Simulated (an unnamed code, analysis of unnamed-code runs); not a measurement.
# BN (F-43m): V_N, q = 0, part 2 of 2

Aim: the structure, spin and electronic states of V_N in BN (F-43m) with charge 0. The model is a cell of 64 host atoms with 1 N taken out.

unnamed code; plane-wave PAW DFT, LDA; relaxation and single points of a defect supercell.

So far: The starting structure; Geometry, LDA.

## (2) Geometry, LDA (continued)

Level of this step: plane-wave PAW DFT, LDA; relaxation of all atoms of a defect supercell (unnamed code).

Relaxation path:

| step | energy less that of the first step (eV) | largest force component (eV/Å) |
| --- | --- | --- |
| 1 | 0.0000 | 3.1049 |
| 2 | -2.3437 | 1.5929 |
| 3 | -3.0848 | 0.4437 |
| 4 | -2.9788 | 0.9183 |
| 5 | -3.1502 | 0.2165 |
| 6 | -3.1598 | 0.0814 |
| 7 | -3.1634 | 0.0732 |
| 8 | -3.1652 | 0.0535 |
| 9 | -3.1662 | 0.0339 |
| 10 | -3.1665 | 0.0216 |
| 11 | -3.1665 | 0.0111 |
| 12 | -3.1666 | 0.0071 |

Relaxation step 4 was tried and not accepted.

The atoms that moved most (Å, from the sites as typed, ahead of the random displacement):

| atom | dx | dy | dz | length |
| --- | --- | --- | --- | --- |
| B33 | 0.176 | -0.176 | 0.176 | 0.305 |
| B56 | -0.010 | 0.035 | -0.034 | 0.050 |
| B18 | -0.035 | 0.010 | -0.034 | 0.050 |
| B11 | -0.034 | 0.034 | -0.010 | 0.049 |
| N22 | -0.003 | 0.026 | 0.016 | 0.031 |
| N14 | -0.003 | -0.016 | -0.026 | 0.030 |
| N52 | -0.026 | 0.003 | 0.016 | 0.030 |
| N45 | -0.026 | -0.016 | -0.003 | 0.030 |

The largest force component ends at 0.0071 eV/Å, within the tolerance of 0.01 eV/Å. The energy fell by 3.17 eV, counted from the randomly displaced start.

Neighbours of the ideal centre at the end:

| atom | distance (Å) |
| --- | --- |
| B18 | 1.583 |
| B11 | 1.585 |
| B56 | 1.586 |
| B33 | 1.855 |
| N22 | 2.501 |
| N6 | 2.501 |
| N5 | 2.502 |
| N52 | 2.503 |
| N14 | 2.504 |
| N45 | 2.504 |
| N20 | 2.532 |
| N13 | 2.533 |
| N30 | 2.533 |
| N7 | 2.548 |
| N37 | 2.548 |
| N36 | 2.549 |

## (3) Single point on the relaxed structure

The relaxed structure is kept and the sampling changed to a 2×2×2 shifted mesh. This run also reports how far each state near the gap is spread, and the spin density at the nuclei.

The sampling is now a 2×2×2 shifted mesh.

q0_M1.point/input.yaml reads:

```yaml
crystal:
  checkpoint: "../q0_M1.relax_smeared.run"
  host: checkpoint
basis:
  ecutwfc: 420
  xc_grid: 2
hamiltonian:
  xc: lda
kpoints:
  mp_grid: { grid: [2, 2, 2], shift: [0.5, 0.5, 0.5] }
magnetization:
  spin_polarized: true
  initial_magnetization: 1
  spin_locking: { lock_magnetization: hard }
scf:
  occupations: { method: fermi_dirac, width: 0.01 }
  max_iter: 100
output:
  forces: true
  eigenvalues: true
  charged_corrections:
    epsilon: 4.61
    static_epsilon: 6.79
    defect_position: [0.375, 0.375, 0.375]
  eigenstates: { localisation: true }
  populations: true
  efg: {}
  band_densities: [{ bands: [v1, v1] }, { bands: [c1, c1] }]
  write_density: true
  write_potential: true
  volumetric_format: npy
checkpoint:
  write: "../q0_M1.point.run"
  compress: false
  write_wavefunctions: false
  write_every: 100000
```

Command:

```
dft run input.yaml --threads 4 --pin off --max-ram 8478MiB --backend cpu --events-out ev --progress --plain --runs-dir out
```

Numbers of over 12 decimals in the logs are rounded to 6 here.

Log:

```text
[...]
crystal.checkpoint: the structure is that of <dir>, a `relax` run, at its step 12: its result, under lda at a charge of 0 e; 63 atoms read, 0 with a starting moment; no density is read with it (checkpoint.read); crystal.structure_sha256 for this input is
[...]
Crystal: 63 atoms, lattice volume = 367.234 Å³
Basis set: ecut = 420 eV, 7123 PW (Γ), exchange–correlation on 96×96×96 points (8 copies of the dense FFT grid, shifted against one another)
Bands: 189, of which v1, the nominal top of the filled ones, is band 126 counted from 1 (125 counted from 0)
Symmetry: 1 space group operations
[...]
k-points: 4 of 8 (time reversal used)
[...]
Starting moments: Σ|m| = 1 μB on 63 of 63 sites
[...]
SCF iter   1: F=—  HF=-16488.832791 eV  |F-HF|=—  |Δ(HF+E_count)|=         —  Δρ=7.41e-2 (↑7.30e-2 ↓7.41e-2)  dr2=6.31e1  dr2_m=1.08e-1  M=1.000 μB ∫|m|=1.000 μB  β_m=0.30  ethr=3.10e-3  ⟨swp⟩=6.0  Hψ=6292  notcnv=0  defer=292
[...]
SCF iter   9: F=-16464.689650 eV  HF=-16464.689650 eV  |F-HF|=6.06e-9  |Δ(HF+E_count)|=   2.53e-7  Δρ=1.28e-6 (↑1.22e-6 ↓1.28e-6)  dr2=1.72e-8  dr2_m=1.98e-10  M=1.000 μB ∫|m|=1.042 μB  ethr=3.98e-11  ⟨swp⟩=18.5  Hψ=13374  notcnv=0
SCF 1 converged in 9 iterations: F = -16464.689650 eV  dr2 = 1.72e-8
[...]
SCF converged after 9 iterations
Stability checked in part: among states of this total moment the steps that led to this state did not find it unstable. No probe was made; neither looks for a lower state of another moment (fixed_total_moment; see scf.lower_state_search)
Magnetization: 1.0000 μB (126.0000 up, 125.0000 down)
Absolute magnetization: 1.0434 μB (∫|ρ↑−ρ↓|, with the PAW one-centre terms)
[...]
Per-site moments (μB) at R_I (Å): [(0.000511427, 0.635965), (0.0021694, 0.637233), (0.00276335, 0.636366), [... 60 left out ...]
Free energy (F): -16464.689650 eV
[...]
Internal energy: -16464.689650 eV  (E = F + TS)
E sigma→0 (E₀):  -16464.689650 eV
Fermi energy:    15.561862 (↑ 15.606118, ↓ 13.627462) eV
[...]
--- Forces (eV/Å), atoms counted from 1 ---
  atom   1  B     -0.14396844    -0.13832756     0.13744680
  atom   2  B      0.04975535     0.13465741    -0.13483836
  [... 2 atoms left out ...]
  atom   5  N     -0.14703099    -0.03215585     0.16121778
  atom   6  N     -0.14693975    -0.16243441     0.03039026
  [... 4 atoms left out ...]
  atom  11  B      0.22412350    -0.21978579    -0.17288864
  [... 2 atoms left out ...]
  atom  14  N      0.03116621     0.14875013     0.16144488
  [... 3 atoms left out ...]
  atom  18  B      0.22882026     0.16727358     0.22348612
  [... 3 atoms left out ...]
  atom  22  N      0.02934536    -0.16266917    -0.14872381
  [... 10 atoms left out ...]
  atom  33  B     -0.95374996     0.95256662    -0.95301637
  [... 11 atoms left out ...]
  atom  45  N      0.16087479     0.14766576     0.02913731
  [... 6 atoms left out ...]
  atom  52  N      0.16280665    -0.02916161    -0.14680791
  [... 3 atoms left out ...]
  atom  56  B     -0.16434421    -0.22730057     0.22462094
  [... 7 atoms left out ...]
  max |Σ_I F_I| component: 2.60e-6 eV/Å
--- PAW observables at the nuclei: V_zz in 10²¹ V/m², potentials from the cell's mean, atoms counted from 1 ---
  [... 8 lines on atoms farther from the defect left out ...]
  atom   5  N  V_zz =    +0.652252   η = 0.8566   by run symmetry: allowed
            electrostatic potential = -517.918929 V   contact ρ = 1387.457223 e/Å³   contact ρ_s (e/Å³): all electrons +0.017088, valence +0.019415
  atom   6  N  V_zz =    +0.651591   η = 0.8614   by run symmetry: allowed
[...]
atom  11  B  V_zz =    +0.869104   η = 0.2459   by run symmetry: allowed
[...]
atom  14  N  V_zz =    +0.652896   η = 0.8564   by run symmetry: allowed
[...]
atom  18  B  V_zz =    +0.868311   η = 0.2484   by run symmetry: allowed
[...]
atom  22  N  V_zz =    +0.652661   η = 0.8615   by run symmetry: allowed
[...]
atom  33  B  V_zz =    +0.050092   η = 0.0125   by run symmetry: allowed
[...]
atom  45  N  V_zz =    +0.651934   η = 0.8616   by run symmetry: allowed
[...]
atom  52  N  V_zz =    +0.652354   η = 0.8640   by run symmetry: allowed
[...]
atom  56  B  V_zz =    +0.867122   η = 0.2488   by run symmetry: allowed
[...]
--- Band table (eV; the first three rows and the last of 8) ---
[...]
[... further k-points left out ...]
--- Löwdin populations: 63 sites ---
  site symbol       q [e]    m [muB]
     0      B      2.7131     0.0033
     1      B      2.7120     0.0047
  [... 2 atoms left out ...]
     4      N      5.2484     0.0019
     5      N      5.2484     0.0019
  [... 4 atoms left out ...]
    10      B      2.8128     0.0800
  [... 2 atoms left out ...]
    13      N      5.2484     0.0019
  [... 3 atoms left out ...]
    17      B      2.8128     0.0804
  [... 3 atoms left out ...]
    21      N      5.2484     0.0019
  [... 10 atoms left out ...]
    32      B      2.8556     0.4184
  [... 11 atoms left out ...]
    44      N      5.2483     0.0019
  [... 6 atoms left out ...]
    51      N      5.2483     0.0019
  [... 3 atoms left out ...]
    55      B      2.8128     0.0806
  [... 7 atoms left out ...]
  spilling = 0.003639 (of n_electrons = 251.000000)
--- Band densities, each state counted as filled ---
  window                                       electrons  max residual (eV)  cut levels
  bands: [v1, v1]                    1.000000 + 1.000000             2.3e-4           0
  bands: [c1, c1]                    1.000000 + 1.000000             1.5e-4           0
```

The job ended after 39 s (4 threads of Arm Neoverse V2, shared host; peak memory 1.6 GiB; 2.5 min of CPU time).

The column dr2 measures how far the density is from self-consistency, as an energy; F and HF (Harris–Foulkes) agree once it is small.

Under LDA at a 2×2×2 shifted mesh the largest force component on this structure is 0.95 eV/Å, so it isn't at rest in these settings.

From eigenstates.tsv, first k-point; energies on the run's zero. The participation number counts the atoms that a state is spread over, of 63; bands count from 0.

| spin | band | energy (eV) | occupation | participation | largest share on | share |
| --- | --- | --- | --- | --- | --- | --- |
| down | 119 | 9.665 | 1.00 | 37.3 | N63 | 0.08 |
| down | 120 | 9.698 | 1.00 | 37.5 | N63 | 0.08 |
| down | 121 | 9.858 | 1.00 | 44.4 | N47 | 0.04 |
| down | 122 | 10.507 | 1.00 | 44.6 | N39 | 0.04 |
| down | 123 | 10.524 | 1.00 | 44.3 | N23 | 0.04 |
| down | 124 | 11.548 | 1.00 | 10.9 | B11 | 0.17 |
| down | 125 | 15.707 | 0.00 | 10.1 | B56 | 0.28 |
| down | 126 | 16.160 | 0.00 | 7.4 | B18 | 0.25 |
| down | 127 | 16.187 | 0.00 | 9.3 | B33 | 0.28 |
| down | 128 | 16.859 | 0.00 | 59.9 | B25 | 0.02 |
| down | 129 | 16.938 | 0.00 | 53.6 | B11 | 0.05 |
| up | 120 | 9.685 | 1.00 | 37.4 | N63 | 0.08 |
| up | 121 | 9.846 | 1.00 | 44.5 | N47 | 0.04 |
| up | 122 | 10.490 | 1.00 | 44.5 | N39 | 0.04 |
| up | 123 | 10.512 | 1.00 | 44.3 | N23 | 0.04 |
| up | 124 | 11.345 | 1.00 | 11.8 | B11 | 0.16 |
| up | 125 | 15.417 | 1.00 | 9.2 | B33 | 0.25 |
| up | 126 | 15.795 | 0.00 | 10.7 | B56 | 0.17 |
| up | 127 | 15.997 | 0.00 | 6.8 | B11 | 0.26 |
| up | 128 | 16.823 | 0.00 | 60.0 | B25 | 0.02 |
| up | 129 | 16.904 | 0.00 | 56.3 | B11 | 0.04 |
| up | 130 | 17.113 | 0.00 | 51.8 | B33 | 0.05 |

Under LDA at the first k-point of a 2×2×2 shifted mesh, the highest filled state is spin up, spread over 9 of 63 atoms, and the lowest empty one, 0.29 eV above it, is spin down, spread over 10 of 63 atoms.

Löwdin populations of the atoms near the centre, and their excess over far atoms of the same element, which can also hold differences between inequivalent host sites (the log counts sites from 0):

| atom | distance from the centre (Å) | electrons | excess |
| --- | --- | --- | --- |
| B18 | 1.58 | 2.813 | 0.102 |
| B11 | 1.58 | 2.813 | 0.102 |
| B56 | 1.59 | 2.813 | 0.102 |
| B33 | 1.86 | 2.856 | 0.144 |
| N22 | 2.50 | 5.248 | -0.011 |
| N6 | 2.50 | 5.248 | -0.011 |
| N5 | 2.50 | 5.248 | -0.011 |
| N52 | 2.50 | 5.248 | -0.011 |

The largest moments in the atoms' spheres: B33 0.12, B56 0.02, B18 0.02, B11 0.02, N31 0.01, N55 0.01 μB.

Isotropic hyperfine couplings from the contact spin densities (Fermi contact term with core polarisation, no dipolar part), the largest:

| atom | isotope | distance from the centre (Å) | contact spin density (e/Å³) | A (MHz) |
| --- | --- | --- | --- | --- |
| B56 | 11B | 1.59 | 0.208 | 44.3 |
| B18 | 11B | 1.58 | 0.208 | 44.2 |
| B11 | 11B | 1.58 | 0.207 | 44.0 |
| B33 | 11B | 1.86 | 0.114 | 24.3 |
| N55 | 14N | 5.06 | 0.362 | 17.3 |
| N31 | 14N | 5.06 | 0.362 | 17.3 |
| N47 | 14N | 5.06 | 0.362 | 17.3 |
| B35 | 11B | 3.91 | 0.0698 | 14.8 |
| B34 | 11B | 3.91 | 0.0698 | 14.8 |
| B32 | 11B | 3.91 | 0.0698 | 14.8 |

Spin density in the ac plane at fractional y = 0.375, through the centre, with atoms of N within 0.45 Å of it.

Ten even steps from '0' (-0.81 × 1e-2 e/Å³) to '9' (4.00 × 1e-2 e/Å³), each cell a mean:
```
22111111111122322221
11111112211122213531
11111112211111113421
22111111111111112111
22211111111111221112
22211111111111221122
22222112211111221112
11232223221111111111
11222344432111111111
11123665543211111111
11235764443221111111
11235642233322111211
11234532245432112221
11234432478632111211
11123434699621111111
11112234686201111111
11111223442001121111
11211122221014332211
22111111111125542211
22111111111124432111
```
Columns run along a (7.2 Å), rows up along c (7.2 Å). Atoms in or near the plane, at fractional coordinates: N at (0.13, 0.13), N at (0.13, 0.63), N at (0.37, 0.88), N at (0.63, 0.12), N at (0.87, 0.38), N at (0.62, 0.62), N at (0.88, 0.87).

Electrostatic potential energy in the ac plane at fractional y = 0.375, through the centre, with atoms of N within 0.45 Å of it. With pseudopotentials it is smooth inside the atoms' cores, unlike the true potential.

Ten even steps from '_' (-47 eV) to '@' (15 eV), each cell a mean:
```
@@@@@@@@@@%%##****%%@@@@@@@@@@%%%%****%%
@@@@@@@@@@%%==__..**@@@@@@@@@@%%==__..**
@@@@@@@@@@%%--____**@@@@@@@@@@%%--____**
@@@@@@@@@@%%**--==##@@@@@@@@@@%%**--==##
%%@@@@@@@@%%%%%%%%%%%%@@@@@@@@%%%%%%%%%%
%%##****%%@@@@@@@@@@%%##**##%%@@@@@@@@@@
%%==__..**@@@@@@@@@@%%==__::##@@@@@@@@@@
%%--____**@@@@@@@@@@%%::____**@@@@@@@@@@
%%**--==##@@@@@@@@@@%%++--==%%@@@@@@@@@@
%%%%%%%%%%@@@@@@@@@@@@%%%%%%%%%%@@@@@@@@
@@@@@@@@@@@@@@@@@@@@@@@@@@@@@@%%##****%%
@@@@@@@@@@@@@@@@@@@@@@@@@@@@@@%%==__..**
@@@@@@@@@@@@@@@@@@@@@@@@@@@@@@%%--____**
@@@@@@@@@@@@@@@@@@@@@@@@@@@@@@%%**--==##
%%@@@@@@@@@@@@@@@@@@@@@@@@@@@@%%%%%%%%%%
%%##++**%%@@@@@@@@@@@@%%****%%@@@@@@@@@@
%%==__..**@@@@@@@@@@%%==__..**@@@@@@@@@@
%%--____++@@@@@@@@@@%%--____++@@@@@@@@@@
%%**--==##@@@@@@@@@@%%**--==##@@@@@@@@@@
%%%%%%%%%%%%@@@@@@@@%%%%%%%%%%%%@@@@@@@@
```
Columns run along a (7.2 Å; values clipped at the 3rd and 97th percentile), rows up along c (7.2 Å). Atoms in or near the plane, at fractional coordinates: N at (0.13, 0.13), N at (0.13, 0.63), N at (0.37, 0.88), N at (0.63, 0.12), N at (0.87, 0.38), N at (0.62, 0.62), N at (0.88, 0.87).

Valence density in the ac plane at fractional y = 0.375, through the centre, with atoms of N within 0.45 Å of it. It is the smooth field of the valence electrons, not physical close to the nuclei.

Values in e/Å³, 11 rows by 16 columns, each cell a mean:
```
0.4 0.2 0.2 0.3 0.7 1.9 2.3 1.2 0.4 0.2 0.2 0.3 0.7 1.8 2.3 1.2
0.4 0.2 0.1 0.2 0.9 2.7 3.2 1.6 0.4 0.2 0.1 0.2 0.9 2.7 3.3 1.7
0.4 0.5 0.6 0.5 0.5 0.8 0.9 0.6 0.4 0.5 0.5 0.4 0.5 0.8 0.9 0.6
0.9 2.4 2.9 1.5 0.4 0.2 0.2 0.3 0.9 2.5 2.8 1.4 0.4 0.2 0.1 0.3
0.8 2.3 2.8 1.4 0.4 0.2 0.1 0.3 0.9 2.4 2.8 1.4 0.4 0.2 0.2 0.3
0.4 0.5 0.5 0.4 0.3 0.3 0.2 0.3 0.4 0.5 0.5 0.4 0.5 0.9 1.0 0.6
0.4 0.1 0.1 0.2 0.2 0.2 0.2 0.2 0.1 0.1 0.1 0.2 1.0 2.8 3.3 1.7
0.4 0.2 0.2 0.3 0.2 0.2 0.2 0.1 0.2 0.2 0.2 0.3 0.7 1.7 2.1 1.1
0.6 1.4 1.7 1.0 0.3 0.2 0.1 0.2 0.5 1.2 1.5 0.9 0.4 0.3 0.3 0.3
0.9 2.8 3.5 1.8 0.4 0.1 0.1 0.2 0.9 2.9 3.5 1.8 0.4 0.1 0.1 0.2
0.5 1.1 1.3 0.8 0.4 0.3 0.3 0.3 0.6 1.2 1.5 0.9 0.4 0.3 0.3 0.3
```
Columns run along a (7.2 Å), rows up along c (7.2 Å). Atoms in or near the plane, at fractional coordinates: N at (0.13, 0.13), N at (0.13, 0.63), N at (0.37, 0.88), N at (0.63, 0.12), N at (0.87, 0.38), N at (0.62, 0.62), N at (0.88, 0.87).

From the caveats of place-levels on the LDA run of this state at a 2×2×2 shifted mesh, each cut to its opening words:

- charge 0 (1 μB): its alignment with the host at atomic sites is doubtful: the mean over the far sites moves by -0.0561 eV from their farther parts to their nearer, more than [...]

## (4) Results

- charge: 0
- total moment: 1.00 μB, locked in the input
- energy gained in the first finished relaxation of this state as set up: 3.17 eV, from the randomly displaced start
- largest displacement from the ideal sites: 0.30 Å
- atoms nearest to the centre: B 1.58, B 1.58, B 1.59, B 1.86, N 2.50, N 2.50, N 2.50, N 2.50, N 2.50, N 2.50, N 2.53, N 2.53, N 2.53, N 2.55 Å
- highest filled state at the first k-point: spin up, spread over 9 of 63 atoms
- lowest empty state at the first k-point: 0.29 eV above it, spin down, spread over 10 of 63 atoms

In words: At charge 0 the cell relaxes by 3.17 eV from its start (a figure that depends in part on that start) in its first finished relaxation; after the last one (LDA) atoms stand up to 0.30 Å from the ideal sites; at the first k-point the highest filled state is spread over 9 of 63 atoms and the lowest empty one lies 0.29 eV above it. place-levels (LDA) holds charge 0 at 1 μB, and puts (+1/0) at 4.13 eV above the valence top, with a gap of 4.39 eV. The energy fell by 3.167 eV from the randomly displaced start; against the sites as typed, B33 ends farthest off, by 0.30 Å. Limits: the images are only 7.2 Å apart; LDA makes the gap too small and tends to spread out bound carriers; force components of up to 0.95 eV/Å remain in a run at the final settings.

[Logs are printed without paths, hosts, clocks, repeated set-up lines and the standing remarks that a program may print on its own settings, such as how far it seeks lower states.]

[Hosts, paths, dates, database ids (printed as entryN), source tags and the programs' standing remarks are cut or masked in the printed files.]

[A defect's name tells the site on which it was built; relaxed atoms can leave that site.]

[For some hosts the program warned that the k-mesh of the response run may be too coarse for force constants and the static dielectric constant; such warnings are not shown here.]
